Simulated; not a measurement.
# Formation energy and levels of the substitutional impurity Sr_Sc in Sc2Si2O7 (C2/m)

Aim: at which Fermi levels does Sr_Sc in Sc2Si2O7 (C2/m) change its charge? The model is a cell of 88 host atoms with 1 Sc taken out and 1 Sr put in.

Program: an electronic-structure code. Level of theory: place-levels on PBEsol runs: charge-transition levels and formation energies with image-charge correction and potential alignment at the atomic sites. Results are calculated unless marked as measured.

## Step 1: Starting point

The cell holds 88 atoms: 15 Sc, 16 Si, 56 O and 1 Sr. Its edges and angles: a = 10.679 Å, b = 10.679 Å, c = 9.390 Å, α = 97.6°, β = 97.6°, γ = 105.3°. It derives from Sc2Si2O7 (space group C2/m). Nearest the centre at fractional (0.655, 0.345, 0.500): Sr56 at 0.00 Å, O5 at 2.07 Å, O83 at 2.07 Å, O65 at 2.09 Å, O55 at 2.09 Å, O52 at 2.17 Å, O62 at 2.17 Å, Sc57 at 3.23 Å.

Screening for the image-charge correction: ε∞ = principal values (3.42, 3.63, 3.74), ε0 = principal values (9.15, 10.01, 12.25), computed on the host (DFPT, PBEsol).

The cell's shortest repeat is 9.4 Å.

## Step 2: The runs of each charge state

Levels follow from differences of total energies between charge states, each relaxed by itself.

Each atom starts 0.08 Å or so off its site in a random direction: a symmetric start keeps its symmetry, and would miss off-centre moves and Jahn–Teller distortions. Forces are taken at the zone centre alone. The cell holds 1 electron more than the neutral one, with a uniform background that keeps it neutral on the whole.

One state's input; the others differ in charge, spin, start and seed, and in occupations where the table says so.

Input file qm1.relax/input.yaml:

```yaml
crystal:
  lattice:
    - [6.47940647, -8.4892219, -0.00147621]
    - [6.47940647, 8.4892219, -0.00147621]
    - [-2.05694992, 0.0, 9.16228642]
  atoms:
    - { symbol: Sc, position: [0.15477578, 0.34522422, 0.0] }
    - { symbol: Sc, position: [0.34522422, 0.15477578, 0.0] }
[... 1 atom line left out ...]
    - { symbol: Si, position: [0.38695088, 0.38695088, 0.29636014] }
    - { symbol: O, position: [0.46119842, 0.30237877, 0.39406996] }
[... 7 atom lines left out ...]
    - { symbol: Sc, position: [0.34522422, 0.15477578, 0.5] }
[... 33 atom lines left out ...]
    - { symbol: Si, position: [0.61304912, 0.11304912, 0.20363986] }
    - { symbol: Si, position: [0.88695088, 0.38695088, 0.29636014] }
    - { symbol: O, position: [0.96119842, 0.30237877, 0.39406996] }
[... 2 atom lines left out ...]
    - { symbol: O, position: [0.80237877, 0.46119842, 0.39406996] }
[... 2 atom lines left out ...]
    - { symbol: O, position: [0.69845462, 0.19845462, 0.36071448] }
    - { symbol: Sr, position: [0.65477578, 0.34522422, 0.5] }
    - { symbol: Sc, position: [0.84522422, 0.15477578, 0.5] }
    - { symbol: Si, position: [0.61304912, 0.11304912, 0.70363986] }
    - { symbol: Si, position: [0.88695088, 0.38695088, 0.79636014] }
[... 1 atom line left out ...]
    - { symbol: O, position: [0.69762123, 0.03880158, 0.60593004] }
    - { symbol: O, position: [0.53880158, 0.19762123, 0.60593004] }
[... 2 atom lines left out ...]
    - { symbol: O, position: [0.80154538, 0.30154538, 0.63928552] }
[... 9 atom lines left out ...]
    - { symbol: O, position: [0.5, 0.5, 0.25] }
[... 3 atom lines left out ...]
    - { symbol: Sc, position: [0.84522422, 0.65477578, 0.5] }
    - { symbol: Si, position: [0.61304912, 0.61304912, 0.70363986] }
[... 2 atom lines left out ...]
    - { symbol: O, position: [0.69762123, 0.53880158, 0.60593004] }
[... 2 atom lines left out ...]
    - { symbol: O, position: [0.5, 0.5, 0.75] }
[... 1 atom line left out ...]
    - { symbol: O, position: [0.69845462, 0.69845462, 0.86071448] }
  host:
    repeats: [2, 2, 2]
    atoms:
      - { symbol: Sc, position: [0.30955155, 0.69044845, 0.0] }
      - { symbol: Sc, position: [0.69044845, 0.30955155, 0.0] }
      # ... 9 more atoms of the perfect host
total_charge: -1
basis:
  ecutwfc: 420
  xc_grid: 2
hamiltonian:
  xc: pbesol
kpoints:
  mp_grid: { grid: [1, 1, 1] }
scf:
  occupations: { method: fixed }
  max_iter: 60
output:
  forces: true
  charged_corrections:
    epsilon: [[3.73, 0.0, 0.05], [0.0, 3.63, 0.0], [0.05, 0.0, 3.43]]
    static_epsilon: [[12.14, 0.0, -0.56], [0.0, 10.01, 0.0], [-0.56, 0.0, 9.26]]
    defect_position: [0.654838, 0.345162, 0.5]
relax:
  f_tol: 0.02
  max_steps: 80
  random_displacement: { amplitude: 0.08, seed: 6617 }
checkpoint:
  write: "../qm1.relax.run"
  compress: false
  write_wavefunctions: true
  write_every: 100000
```

Started as:

```sh
> dft run input.yaml --threads 4 --pin off --max-ram 6594MiB --backend cpu --events-out ev --progress --plain --runs-dir out
```

The relaxed structure is kept and the sampling changed to a 2×2×2 shifted mesh.

The run of this state that the levels use, under PBEsol:

Input file qm1.point/input.yaml:

```yaml
crystal:
  checkpoint: "../qm1.relax.run"
  host: checkpoint
total_charge: -1
basis:
  ecutwfc: 420
  xc_grid: 2
hamiltonian:
  xc: pbesol
kpoints:
  mp_grid: { grid: [2, 2, 2], shift: [0.5, 0.5, 0.5] }
scf:
  occupations: { method: fermi_dirac, width: 0.01 }
  max_iter: 60
output:
  forces: true
  eigenvalues: true
  charged_corrections:
    epsilon: [[3.73, 0.0, 0.05], [0.0, 3.63, 0.0], [0.05, 0.0, 3.43]]
    static_epsilon: [[12.14, 0.0, -0.56], [0.0, 10.01, 0.0], [-0.56, 0.0, 9.26]]
    defect_position: [0.654838, 0.345162, 0.5]
  eigenstates: { localisation: true }
  populations: true
  band_densities: [{ bands: [v1, v1] }, { bands: [c1, c1] }]
  write_density: true
  write_potential: true
  volumetric_format: npy
checkpoint:
  read: "../qm1.relax.run"
  write: "../qm1.point.run"
  compress: false
  write_wavefunctions: false
  write_every: 100000
```

Relaxations under PBEsol at the zone centre alone; times on 4 threads of Arm Neoverse V2, shared host:

```
charge  moment (μB)  occupations    outcome  steps  largest displacement against the far atoms (Å)     time
    −1            0        fixed  converged      7                                            0.42     55 s
     0            1        fixed  converged      9                                            0.45  3.4 min
```

Single points under PBEsol at a 2×2×2 shifted mesh; times on 4 threads of Arm Neoverse V2, shared host:

```
charge  moment (μB)  occupations    outcome     time
    −1            0  fermi-dirac  converged  2.1 min
     0            1  fermi-dirac  converged  7.3 min
```

Distances (Å) from Sr56 to the nearest atoms after relaxation with PBEsol:

```
charge  moment (μB)      1.      2.      3.      4.      5.      6.
    −1            0  O 2.31  O 2.32  O 2.37  O 2.37  O 2.51  O 2.51
     0            1  O 2.33  O 2.33  O 2.39  O 2.39  O 2.50  O 2.50
```

## Step 3: Levels against the band edges, PBEsol

A charged cell interacts with its images and the background, and its potential has another zero than the host's. place-levels removes the first by a point-charge model, screened by the static dielectric constant since the ions have relaxed around the charge, and the second by comparing potentials at atoms far from the defect.

The host is a run of the defect-free crystal in the same cutoffs, grids and k-points, so that basis and sampling errors cancel in part in the differences. The host is run in a cell of 11 atoms on a matching mesh. Its band edges are searched through the zone by a band path, so the gap is smaller than, or equal to, that on the mesh. Chemical potentials are energies per atom of Sc (hcp) and Sr (fcc), run with the same functional and cutoff.

Input file levels.point.yaml:

```yaml
host:
  run: host.point.run
states: [qm1.point.run, q0_M1.point.run]
geometry_from:
  qm1.point.run: qm1.relax.run
  q0_M1.point.run: q0_M1.relax.run
  host.point.run: host.relax.run
chemical_potentials:
  Sc:
    energy: -2111.368618
    dataset: <sha256 of the dataset>
  Sr:
    energy: -3492.215259
    dataset: "<sha256 of the dataset>"
```

Started as:

```sh
> dft place-levels levels.point.yaml -- --threads 4 --pin off --max-ram 6594MiB
```

Numbers of over 12 decimals in the logs are rounded to 6 here.

The program printed:

```text
(0/-1) 0.258 eV above the valence edge, 4.168 eV under the conduction edge
formation energy of charge 0: +4.491 eV with the Fermi level at the valence edge
formation energy of charge -1: +4.749 eV with the Fermi level at the valence edge
  edges by pbesol, gap 4.427 eV; the host is sampled to repeats of 25.92 Å
  the defect's cells are sampled to repeats of 25.92 Å, like sampling
  charge 0: +0.000 eV for its dipole among its images, +0.000 omitted
  states[1] (q0_M1.point.run): levels filled in part (TS 0.007 eV): its energy is of no whole electron's
  charge -1: -76645.3397 eV with its correction of +0.100 eV, at epsilon [[12.14, 0, -0.56], [0, 10.01, 0], [-0.56, 0, 9.26]], aligned at sites: +0.0972 eV, mean over 48 atomic sites at or beyond 4.70 Å from the host's site at [0.6548, 0.3452, 0.5000] by the [...]
  of states[1] (q0_M1.point.run): its displacements don't fall off away from the defect: farther atoms stand 0.047 Å off the host's places. [...]
  of states[0] (qm1.point.run): how wide its charge is, is not read beside other atoms or cores, and a band state would take no correction. [...]
```

The job ended after 0.15 s (4 threads of Arm Neoverse V2, shared host).

Levels between the charges placed, in eV above the valence top:

```
        gap (eV)  (0/−1)
PBEsol      4.43    0.26
```

Corrections by state:

```
charge  moment (μB)  image terms and alignment (eV)  band filling (eV)                                 ε used  over the lowest of its charge, as the program ranks them, band filling apart (eV)
     0          1.0                           0.000                  -                                      -                                                                              0.000
    −1          0.0                           0.100                  -  principal values (9.15, 10.01, 12.25)                                                                              0.000
```

From the program's caveats on the states, each cut to its opening words:

- charge 0 (1 μB): its displacements don't fall off away from the defect: farther atoms stand 0.047 Å off the host's places
- charge −1: how wide its charge is, is not read beside other atoms or cores, and a band state would take no correction
- charge −1: its displacements don't fall off away from the defect: farther atoms stand 0.082 Å off the host's places

Chemical potentials of the elements' reference phases, run alike. Formation energies (elemental references), with the Fermi level at the valence top and at the conduction bottom (gap 4.43 eV):

```
charge  at valence top (eV)  at conduction bottom (eV)  correction included (eV)
     0                 4.49                       4.49                      0.00
    −1                 4.75                       0.32                      0.10
```

Fermi level (eV), lowest formation energy (eV) and a bar:
```
     0.00       4.49 ##############################
     0.40       4.35 #############################
     0.80       3.94 ##########################
     1.21       3.54 #######################
     1.61       3.14 ####################
     2.01       2.74 #################
     2.42       2.33 ##############
     2.82       1.93 ############
     3.22       1.53 #########
     3.62       1.13 ######
     4.02       0.72 ###
     4.43       0.32
```

The lowest state changes at 0.26 eV (0/−1) above the valence top.

## Step 4: Effect of the sampling

The relaxations' own energies give the levels at their sampling, for comparison.

levels.relax_mesh.yaml is levels.point.yaml with these lines changed:

```diff
-  run: host.point.run
-states: [qm1.point.run, q0_M1.point.run]
-geometry_from:
-  qm1.point.run: qm1.relax.run
-  q0_M1.point.run: q0_M1.relax.run
-  host.point.run: host.relax.run
+  run: host.relax.run
+states: [qm1.relax.run, q0_M1.relax.run]
```

Started as:

```sh
> dft place-levels levels.relax_mesh.yaml -- --threads 4 --pin off --max-ram 6594MiB
```

The program printed:

```text
(0/-1) 0.270 eV above the valence edge, 4.152 eV under the conduction edge
formation energy of charge 0: +4.465 eV with the Fermi level at the valence edge
formation energy of charge -1: +4.735 eV with the Fermi level at the valence edge
  edges by pbesol, gap 4.422 eV; the host is sampled to repeats of 9.39 Å
[... the lines on each state left out ...]
```

It took 0.08 s on 4 threads of Arm Neoverse V2, shared host.

Levels between neighbouring charges, in eV above the valence top:

```
                       gap (eV)  (0/−1)
the zone centre alone      4.42    0.27
 a 2×2×2 shifted mesh      4.43    0.26
```

Going from the zone centre alone to a 2×2×2 shifted mesh moves the levels that carry no band-filling term by up to 0.01 eV and formation energies against the elements by up to 0.03 eV.

## Step 5: What a wrong or other choice does

The levels are placed again with one choice changed, to see how much they rest on it.

levels.try0.yaml is levels.point.yaml with these lines changed:

```diff
+epsilon: 500.0
+static_epsilon: 500.0
```

Started as:

```sh
> dft place-levels levels.try0.yaml -- --threads 4 --pin off --max-ram 6594MiB
```

The program printed:

```text
(0/-1) 0.129 eV above the valence edge, 4.297 eV under the conduction edge
formation energy of charge 0: +4.491 eV with the Fermi level at the valence edge
formation energy of charge -1: +4.620 eV with the Fermi level at the valence edge
  edges by pbesol, gap 4.427 eV; the host is sampled to repeats of 25.92 Å
[... the lines on each state left out ...]
```

The job ended after 0.14 s (4 threads of Arm Neoverse V2, shared host).

The change: a very large dielectric constant, which removes the point-charge term and changes the alignment.

Levels in eV above the valence top; the changed ones are not the defect's:

```
           gap (eV)  (0/−1)
  changed      4.43    0.13
as set up      4.43    0.26
```

The largest shift is 0.13 eV.

## Step 6: Outcome

```json
{
  "gap of the host": "4.43 eV (PBEsol)",
  "level (0/minus 1)": "0.26 eV above the valence top",
  "lowest of the charges placed, just above the valence top (0.02 eV)": "0",
  "lowest of the charges placed, just below the conduction bottom (0.02 eV)": "−1",
  "lowest formation energy at mid-gap of the charges run, elemental references": "2.54 eV"
}
```

Of the charges placed (−1 and 0), the lowest changes at 0.26 eV (0/−1) above the valence top, in a gap of 4.43 eV. Charges above 0 and below −1 were not placed, so these runs say nothing of levels that involve them. States placed: 0 at 1 μB; −1 at 0 μB. Other spin states or structures, where not listed, weren't placed. Sr is taken at its element; compounds, which aren't counted here, bound the chemical potentials and would shift these formation energies. Going from the zone centre alone to a 2×2×2 shifted mesh moves the levels that carry no band-filling term by up to 0.01 eV and formation energies against the elements by up to 0.03 eV. What this leaves open: PBEsol makes the gap too small and tends to spread out bound carriers; where a gas molecule sets a chemical potential or the host's formation energy, its binding is uncorrected.

[Logs are printed without paths, hosts, clocks, repeated set-up lines and the standing remarks that a program may print on its own settings, such as how far it seeks lower states.]

[Hosts, paths, dates, database ids (printed as entryN), source tags and the programs' standing remarks are cut or masked in the printed files.]

[Where a table of states has a column of steps, it counts the stored structures, which are thinned; the runs took as many ionic steps or more.]

[A defect's name tells the site on which it was built; relaxed atoms can leave that site.]

[For some hosts the program warned that the k-mesh of the response run may be too coarse for force constants and the static dielectric constant; such warnings are not shown here.]
